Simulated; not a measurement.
# Simulated XPS, UPS and emission spectra of Mn3Sn

Aim: the valence spectrum of Mn3Sn from He I to hard X-rays, and which orbitals make each feature.

From the literature, measured:
- Band energy, Weyl-like band crossing above the Fermi level: 8 meV (ARPES; Mn3+xSn1-x with x = 0.03, earlier study; Literature ARPES on Mn-rich crystal (x = 0.03); energy relative to Fermi level depends on doping; bands renormalized by factor 5 versus first-principles calculation). Quoted in “Room-temperature terahertz anomalous Hall effect in Weyl antiferromagnet Mn3Sn thin films”, 2020, pmc:7021706.
- Band energy, distance of closest Weyl points from the Fermi level (magnitude), half the optical step energy: 101 meV (infrared reflectivity, optical conductivity; flux-grown single crystal from Bi flux; 10 K; Half the optical step energy, assuming Weyl-cone Pauli blocking; depends on sample's Fermi level and doping; sign not determined). “Optical study of three-dimensional Weyl semimetal Mn3Sn”, 2023, arxiv:2306.12180.

Program: an electronic-structure code. Level of theory: DFT, PBE, plane-wave PAW, default files, scalar-relativistic, in the first sound run; inputs show where later runs differ. Results are calculated unless marked as measured.

Report form: the programs' logs are mostly left out.

In doubt: warnings of the run leave room for a lower electronic state, so energies may not be the lowest and differences between runs may mislead.

## 1. Starting point

Symmetry: P6_3/mmc, No. 194, hexagonal system. Conventional cell: a = 5.670 Å, b = 5.670 Å, c = 4.530 Å, α = 90.00°, β = 90.00°, γ = 120.00°. Nearest to Sn lie 12 Mn at 2.79 to 2.84 Å. Nearest to Mn lie 4 Sn at 2.79 to 2.84 Å and 8 Mn at 2.80 to 2.84 Å. Farther neighbours are not listed.

## 2. Self-consistent run, DOS and bands

The base run gives the projected DOS, from which the spectra are built. The DOS is taken on a denser mesh than the density.

The input, input.yaml:

```yaml
crystal:
  lattice:
    - [5.67, 0.0, 0.0]
    - [-2.835, 4.9103640395, 0.0]
    - [0.0, 0.0, 4.53]
  atoms:
    - { symbol: Sn, position: [0.6666666667, 0.3333333333, 0.75] }
    - { symbol: Sn, position: [0.3333333333, 0.6666666667, 0.25] }
    - { symbol: Mn, position: [0.6659999999, 0.833, 0.75], spin: 4.0 }
    - { symbol: Mn, position: [0.833, 0.1670000001, 0.25], spin: 4.0 }
    - { symbol: Mn, position: [0.1670000001, 0.3340000001, 0.75], spin: 4.0 }
    - { symbol: Mn, position: [0.3340000001, 0.1670000001, 0.25], spin: 4.0 }
    - { symbol: Mn, position: [0.1670000001, 0.833, 0.75], spin: 4.0 }
    - { symbol: Mn, position: [0.833, 0.6659999999, 0.25], spin: 4.0 }
magnetization:
  spin_polarized: true
kpoints:
  mp_grid: { grid: [6, 6, 8] }
  band_path:
    path:
      - [[0.0, 0.0, 0.0], [0.5, 0.0, 0.0], [0.333333, 0.333333, 0.0], [0.0, 0.0, 0.0], [0.0, 0.0, 0.5], [0.5, 0.0, 0.5], [0.333333, 0.333333, 0.5], [0.0, 0.0, 0.5]]
      - [[0.5, 0.0, 0.5], [0.5, 0.0, 0.0]]
      - [[0.333333, 0.333333, 0.5], [0.333333, 0.333333, 0.0]]
    npoints: 10
scf:
  occupations: { method: fermi_dirac, width: 0.05 }
  n_extra_bands: 20
hamiltonian:
  xc: pbe
  pseudopotentials: { kind: paw }
output:
  forces: true
  stress: true
  dos:
    projected: true
    de: 0.05
    e_range: [-36, 12]
    nscf_kmesh: { grid: [12, 12, 12] }
  fatbands: true
```

Started as:

```bash
dft run input.yaml --threads 4 --pin off --max-ram 8192MiB --backend cpu --events-out ev --progress --plain --runs-dir out
```

Wall time 69 s (4 threads of Arm Neoverse V2, shared host); peak memory 1.4 GiB.

This step gave:

* free energy: -35439.6904 eV
* energy at zero smearing: -35439.6694 eV
* smearing term TS: 0.04197 eV
* Fermi energy: 15.16 eV
* magnetization: 18.92 μB
* absolute magnetization: 19.91 μB
* site moments: -0.1287, -0.1287, 3.157, 3.157, 3.157, 3.157, 3.157, 3.157 μB
* symmetry operations: 24
* pressure: -3.205 GPa
* zero of energy: Fermi level
* share of occupied states in no projected shell: 0.0153 of the occupied states in the window
* DOS at the Fermi level: 4.720 states/eV/cell

Electronic bands along the path, in eV, zero at the Fermi level; # counts the bands kept:

```csv
point,up #34,up #35,up #36,up #37,down #15,down #16,down #17,down #18
Γ,-0.33,0.17,0.17,0.94,-0.71,-0.64,0.46,0.46
halfway,-0.20,0.15,0.98,1.62,-0.63,-0.01,0.40,0.50
M,0.19,1.38,1.56,1.80,-0.47,0.32,0.41,0.41
halfway,0.47,1.55,1.59,1.69,-0.37,0.26,0.42,0.42
K,1.14,1.14,1.56,2.03,-0.24,0.15,0.43,0.43
halfway,0.04,0.34,0.73,1.98,-0.62,0.09,0.40,0.48
Γ,-0.33,0.17,0.17,0.94,-0.71,-0.64,0.46,0.46
halfway,-0.34,-0.20,-0.20,0.59,-0.54,-0.38,0.31,0.31
A,-0.38,-0.29,-0.29,-0.29,-0.24,-0.24,0.02,0.02
halfway,-0.56,-0.18,-0.18,0.15,-0.21,-0.21,0.03,0.03
L,-0.58,-0.04,-0.04,0.47,-0.16,-0.16,0.04,0.04
halfway,-0.59,-0.42,-0.42,1.25,-0.20,-0.20,0.26,0.26
H,-0.59,-0.57,-0.57,2.06,-0.20,-0.20,0.43,0.43
halfway,-0.55,-0.41,-0.41,0.57,-0.23,-0.23,0.08,0.08
A,-0.38,-0.29,-0.29,-0.29,-0.24,-0.24,0.02,0.02
jump to L,-0.58,-0.04,-0.04,0.47,-0.16,-0.16,0.04,0.04
halfway,-0.25,0.08,0.30,1.54,-0.27,0.09,0.30,0.36
M,0.19,1.38,1.56,1.80,-0.47,0.32,0.41,0.41
jump to H,-0.59,-0.57,-0.57,2.06,-0.20,-0.20,0.43,0.43
halfway,0.17,0.19,0.19,1.73,-0.24,0.17,0.17,0.25
K,1.14,1.14,1.56,2.03,-0.24,0.15,0.43,0.43
```

Of the projections kept (Sn s, Sn p, Mn s, Mn d, not projected), the largest for each band there; the rest of the weight can lie on other orbitals:

```csv
point,up #34,up #35,up #36,up #37,down #15,down #16,down #17,down #18
Γ,Mn d 1.00,Mn d 0.83,Mn d 0.83,Mn d 0.48,Mn d 0.91,Mn d 0.72,Mn d 0.87,Mn d 0.87
M,Mn d 0.78,not projected 0.42,Sn p 0.53,Mn s 0.36,Mn d 0.90,Mn d 0.88,Mn d 0.94,Mn d 0.94
K,Mn d 0.38,Mn d 0.38,Sn p 0.41,Sn p 0.56,Mn d 0.87,Mn d 0.92,Mn d 0.96,Mn d 0.96
Γ,Mn d 1.00,Mn d 0.83,Mn d 0.83,Mn d 0.48,Mn d 0.91,Mn d 0.72,Mn d 0.87,Mn d 0.87
A,Mn d 1.00,Mn d 0.85,Mn d 0.85,Mn d 0.85,Mn d 0.92,Mn d 0.92,Mn d 0.92,Mn d 0.92
L,Mn d 0.97,Mn d 0.56,Mn d 0.56,Mn d 0.63,Mn d 0.93,Mn d 0.93,Mn d 0.88,Mn d 0.88
```

The DOS has structure finer than the step of the table below, so its rows give means over 1 eV, whole bins alone (the curve runs from -22.8 to 4.92 eV). Peaks (eV: height): total -21.3: 149, -1.2: 18.4; Mn 3d -1.4: 14.6, -1.2: 17.5, -0.6: 14.8, 2.0: 14.6; Sn 5p -5.1: 1.66, -3.9: 1.74, -3.0: 1.67, -2.2: 2.17; Mn 4s -5.2: 0.910, -3.3: 0.828, -1.8: 1.14, 4.2: 1.29; Sn 5s -8.2: 3.17, 3.1: 0.389.

* holds the states left over by the projection beside any projected weight of its own. Table of DOS by E, zero at the Fermi level; means over each step; values in states/eV/cell:

```csv
E (eV),total,Mn 3d,Sn 5p,Mn 4s,Sn 5s,Mn 4p*,Sn 4d
-22,0,0,0,0,0,0,0
-21,20.0,0.0268,0.00219,0.0243,2.5e-4,0.00144,19.9
-20,0,0,0,0,0,0,0
-19,0,0,0,0,0,0,0
-18,0,0,0,0,0,0,0
-17,0,0,0,0,0,0,0
-16,0,0,0,0,0,0,0
-15,0,0,0,0,0,0,0
-14,0,0,0,0,0,0,0
-13,0,0,0,0,0,0,0
-12,0,0,0,0,0,0,0
-11,1.7e-4,0,0,9.9e-5,6.6e-5,0,0
-10,0.578,0.00827,0.0231,0.280,0.263,0.00378,0
-9,1.43,0.0617,0.0908,0.456,0.802,0.0164,5.4e-4
-8,1.98,0.234,0.0951,0.239,1.38,0.0282,7.8e-4
-7,0.0177,0.00352,5.0e-4,5.0e-4,0.0130,1.7e-4,0
-6,0.844,0.124,0.370,0.298,0.0379,0.0125,6.2e-4
-5,2.74,0.616,1.26,0.678,0.136,0.0445,0.00236
-4,4.48,2.26,1.45,0.591,0.103,0.0691,0.00532
-3,9.02,6.89,1.29,0.578,0.0672,0.186,0.00892
-2,11.6,9.55,1.29,0.497,0.0322,0.261,0.00737
-1,13.3,12.1,0.330,0.421,0.0910,0.419,0.00992
0,8.40,7.21,0.542,0.224,0.0758,0.340,0.00371
1,7.26,5.96,0.607,0.241,0.106,0.340,0.00432
2,9.52,8.32,0.429,0.299,0.121,0.344,0.00458
3,5.61,3.68,0.757,0.514,0.266,0.398,0.00142
4,2.94,0.786,0.545,0.874,0.199,0.537,0.00156
```

Simulated valence spectra by photon energy, shown to 13 eV, since a deeper line would dwarf them at some energies; the 100 % can be that line's tail at the edge; this run's widths, added to any smearing of the DOS itself: Gaussian 0.15 eV, Lorentzian 0.2 eV plus 0.08 an eV of depth. Intensity against binding energy, zero at the Fermi level; values in % of the maximum within 13 eV:

```csv
binding energy (eV),21.2 eV,60 eV,1486.7 eV,9251.7 eV
-1.0,2.94,2.92,4.46,2.13
-0.5,5.50,5.32,7.08,3.21
0.0,25.8,23.9,27.4,12.4
0.5,87.3,86.5,87.2,26.6
1.0,86.8,85.9,88.7,31.8
1.5,95.0,91.5,95.4,32.9
2.0,91.1,76.8,91.5,45.0
2.5,77.3,64.3,78.9,41.7
3.0,65.7,50.3,71.0,49.0
3.5,53.3,36.5,60.1,50.3
4.0,37.5,19.9,46.2,51.0
4.5,27.2,11.1,37.0,49.0
5.0,23.4,8.09,34.4,49.6
5.5,16.3,5.32,26.5,39.4
6.0,8.49,3.32,16.4,24.1
6.5,3.94,2.28,10.9,16.5
7.0,2.58,2.06,11.4,21.0
7.5,2.63,2.48,18.5,43.6
8.0,3.53,3.33,32.9,88.3
8.5,3.46,3.15,34.8,93.0
9.0,2.66,2.52,27.7,69.3
9.5,2.02,2.16,22.4,51.7
10.0,1.34,1.89,16.3,32.5
10.5,0.839,1.75,11.7,17.5
11.0,0.582,1.73,9.63,10.1
11.5,-,1.80,9.18,7.08
12.0,-,1.92,9.39,5.65
12.5,-,2.09,9.98,4.93
```

Maxima picked by a test of local sharpness, so broad peaks and shoulders can be missing; peaks within 0.45 eV of a curve's cut are left out. Valence peaks, by row:

```csv
photon energy (eV),binding energy (eV),height (% of the maximum within 13 eV),main shell,its share (%)
21.2,2.1,92.41,Mn 3d,76.82
21.2,1.25,100,Mn 3d,93.01
21.2,0.6,91.75,Mn 3d,92.11
60,21.25,160.9,Sn 4d,99.92
60,2,77.01,Mn 3d,98.68
60,1.2,100,Mn 3d,99.06
60,0.6,90.76,Mn 3d,99.03
1487,21.25,756.2,Sn 4d,99.96
1487,8.3,36.8,Sn 5s,70.82
1487,2.7,78.95,Mn 3d,67.11
1487,2.1,92.51,Mn 3d,69.02
1487,1.2,100,Mn 3d,83.78
1487,0.6,91.97,Mn 3d,82.66
9252,21.25,186.2,Sn 4d,99.74
9252,8.25,100,Sn 5s,89.85
9252,5,49.71,Sn 5p,45.05
9252,4,51.07,Sn 5p,51.95
9252,2.15,47.02,Sn 5p,61.54
9252,1.05,32.05,Mn 4s,32.52
```

Shapes are the site's partial DOS without matrix elements, which overweights lines from ligand s bands. Table of intensity, Mn L-alpha by emission energy less the core level's binding energy, zero at the Fermi level; read off at these points:

```csv
emission energy less the core level's binding energy (eV),"intensity, Mn L-alpha (% of the unpolarised maximum)"
-22.0,0.110
-21.0,0.139
-20.0,0.107
-19.0,0.0989
-18.0,0.104
-17.0,0.116
-16.0,0.133
-15.0,0.154
-14.0,0.183
-13.0,0.223
-12.0,0.281
-11.0,0.376
-10.0,0.587
-9.0,1.15
-8.0,2.02
-7.0,1.57
-6.0,3.06
-5.0,8.02
-4.0,21.2
-3.0,52.8
-2.0,79.9
-1.3,99.5
-1.0,90.5
0.0,28.7
1.0,3.97
```

Shapes are the site's partial DOS without matrix elements, which overweights lines from ligand s bands. Emission peaks, by row:

```csv
line,energy (eV),height (%)
Mn L-alpha,-1.25,100
Mn L-alpha,-0.65,88.38
```

The broadened DOS, unweighted empty DOS by E, zero at the Fermi level; read off at these points:

E (eV), broadened DOS, unweighted empty DOS (states/eV/cell) and a bar:
```
    -0.93        0.0 
    -0.82        0.0 
    -0.62        0.0 
    -0.53        0.0 
    -0.33        0.4 #
    -0.23        1.0 ###
    -0.03        3.6 ##########
     0.07        5.3 ###############
     0.17        7.0 ####################
     0.38        8.9 #########################
     0.47        8.8 #########################
     0.68        7.4 #####################
     0.78        6.8 ###################
     0.97        6.5 ##################
     1.07        6.9 ###################
     1.18        7.5 #####################
     1.38        8.9 #########################
     1.48        9.5 ###########################
     1.68       10.3 #############################
     1.77       10.6 ##############################
     1.88       10.7 ##############################
     1.98       10.5 #############################
     2.08        9.9 ############################
     2.27        8.1 #######################
     2.38        7.5 #####################
     2.48        7.1 ####################
     2.67        6.5 ##################
     2.77        6.2 #################
     2.98        5.7 ################
     3.08        5.4 ###############
     3.27        4.6 #############
     3.38        4.0 ###########
     3.48        3.4 ##########
     3.67        2.7 #######
     3.77        2.6 #######
     3.98        2.9 ########
     4.08        3.2 #########
     4.28        3.5 ##########
     4.38        3.4 ##########
```

Recipe: projected DOS times atomic cross section and asymmetry factor (linear light, 0° from the polarisation), occupied states only, Fermi edge at 20 K, a Lorentzian width of 0.2 eV growing by 0.08 eV per eV of binding energy, and a resolution of 0.15 eV. Curves are cut 10 eV under the photon energy, above any shell that the free atom's threshold puts out of reach, or at the lower edge of the window: 11.2 eV at 21.2 eV, 22.8 eV at 60 eV, 22.8 eV at 1486.7 eV and 22.8 eV at 9251.7 eV. A star in tables and legends marks shells that hold the states left over by the projection (1.5 % of the filled ones), a stand-in for orbitals that the files don't project on. Matrix elements of the solid and inelastic losses aren't modelled, nor non-dipole terms, which matter above 3 keV.

Share of each shell in the spectrum's area (%), by photon energy:

```csv
shell,21.2 eV,60 eV,1486.7 eV,9251.7 eV
Sn 5s,0.0,0.2,2.7,24.1
Sn 5p,24.6,0.1,3.2,12.5
Sn 4d,0.0,61.4,82.9,52.7
Mn 4s,1.5,0.3,1.9,9.5
Mn 3d,73.4,37.9,9.2,1.1
```

Cross sections used, in Mb an electron:

```csv
shell,21.2 eV,60 eV,1486.7 eV,9251.7 eV
Sn 5s,0.0091,0.050,6.1e-4,1.8e-5
Sn 5p,0.64,0.028,3.7e-4,5.4e-6
Sn 4d,-,4.0,0.0037,1.0e-5
Mn 4s,0.060,0.045,3.0e-4,4.9e-6
Mn 3d,1.2,1.3,2.8e-4,1.6e-7
```

At the Fermi level the DOS is 4.72 states/eV a cell, and on the broadened curves Mn 3d holds 81 % of the total there.

(Continued in part 2 of 3.)

[Logs are printed without paths, hosts, clocks, repeated set-up lines and the standing remarks that a program may print on its own settings, such as how far it seeks lower states.]

[Hosts, paths, dates, database ids (printed as entryN), source tags and the programs' standing remarks are cut or masked in the printed files.]

[Maps of the electrostatic potential energy from the program leave out the sawtooth potential of an applied field or a dipole correction, so their vacuum need not be flat; work functions include it.]

[Peak lists hold at most the 14 tallest peaks of each spectrum; further lines can be left out.]
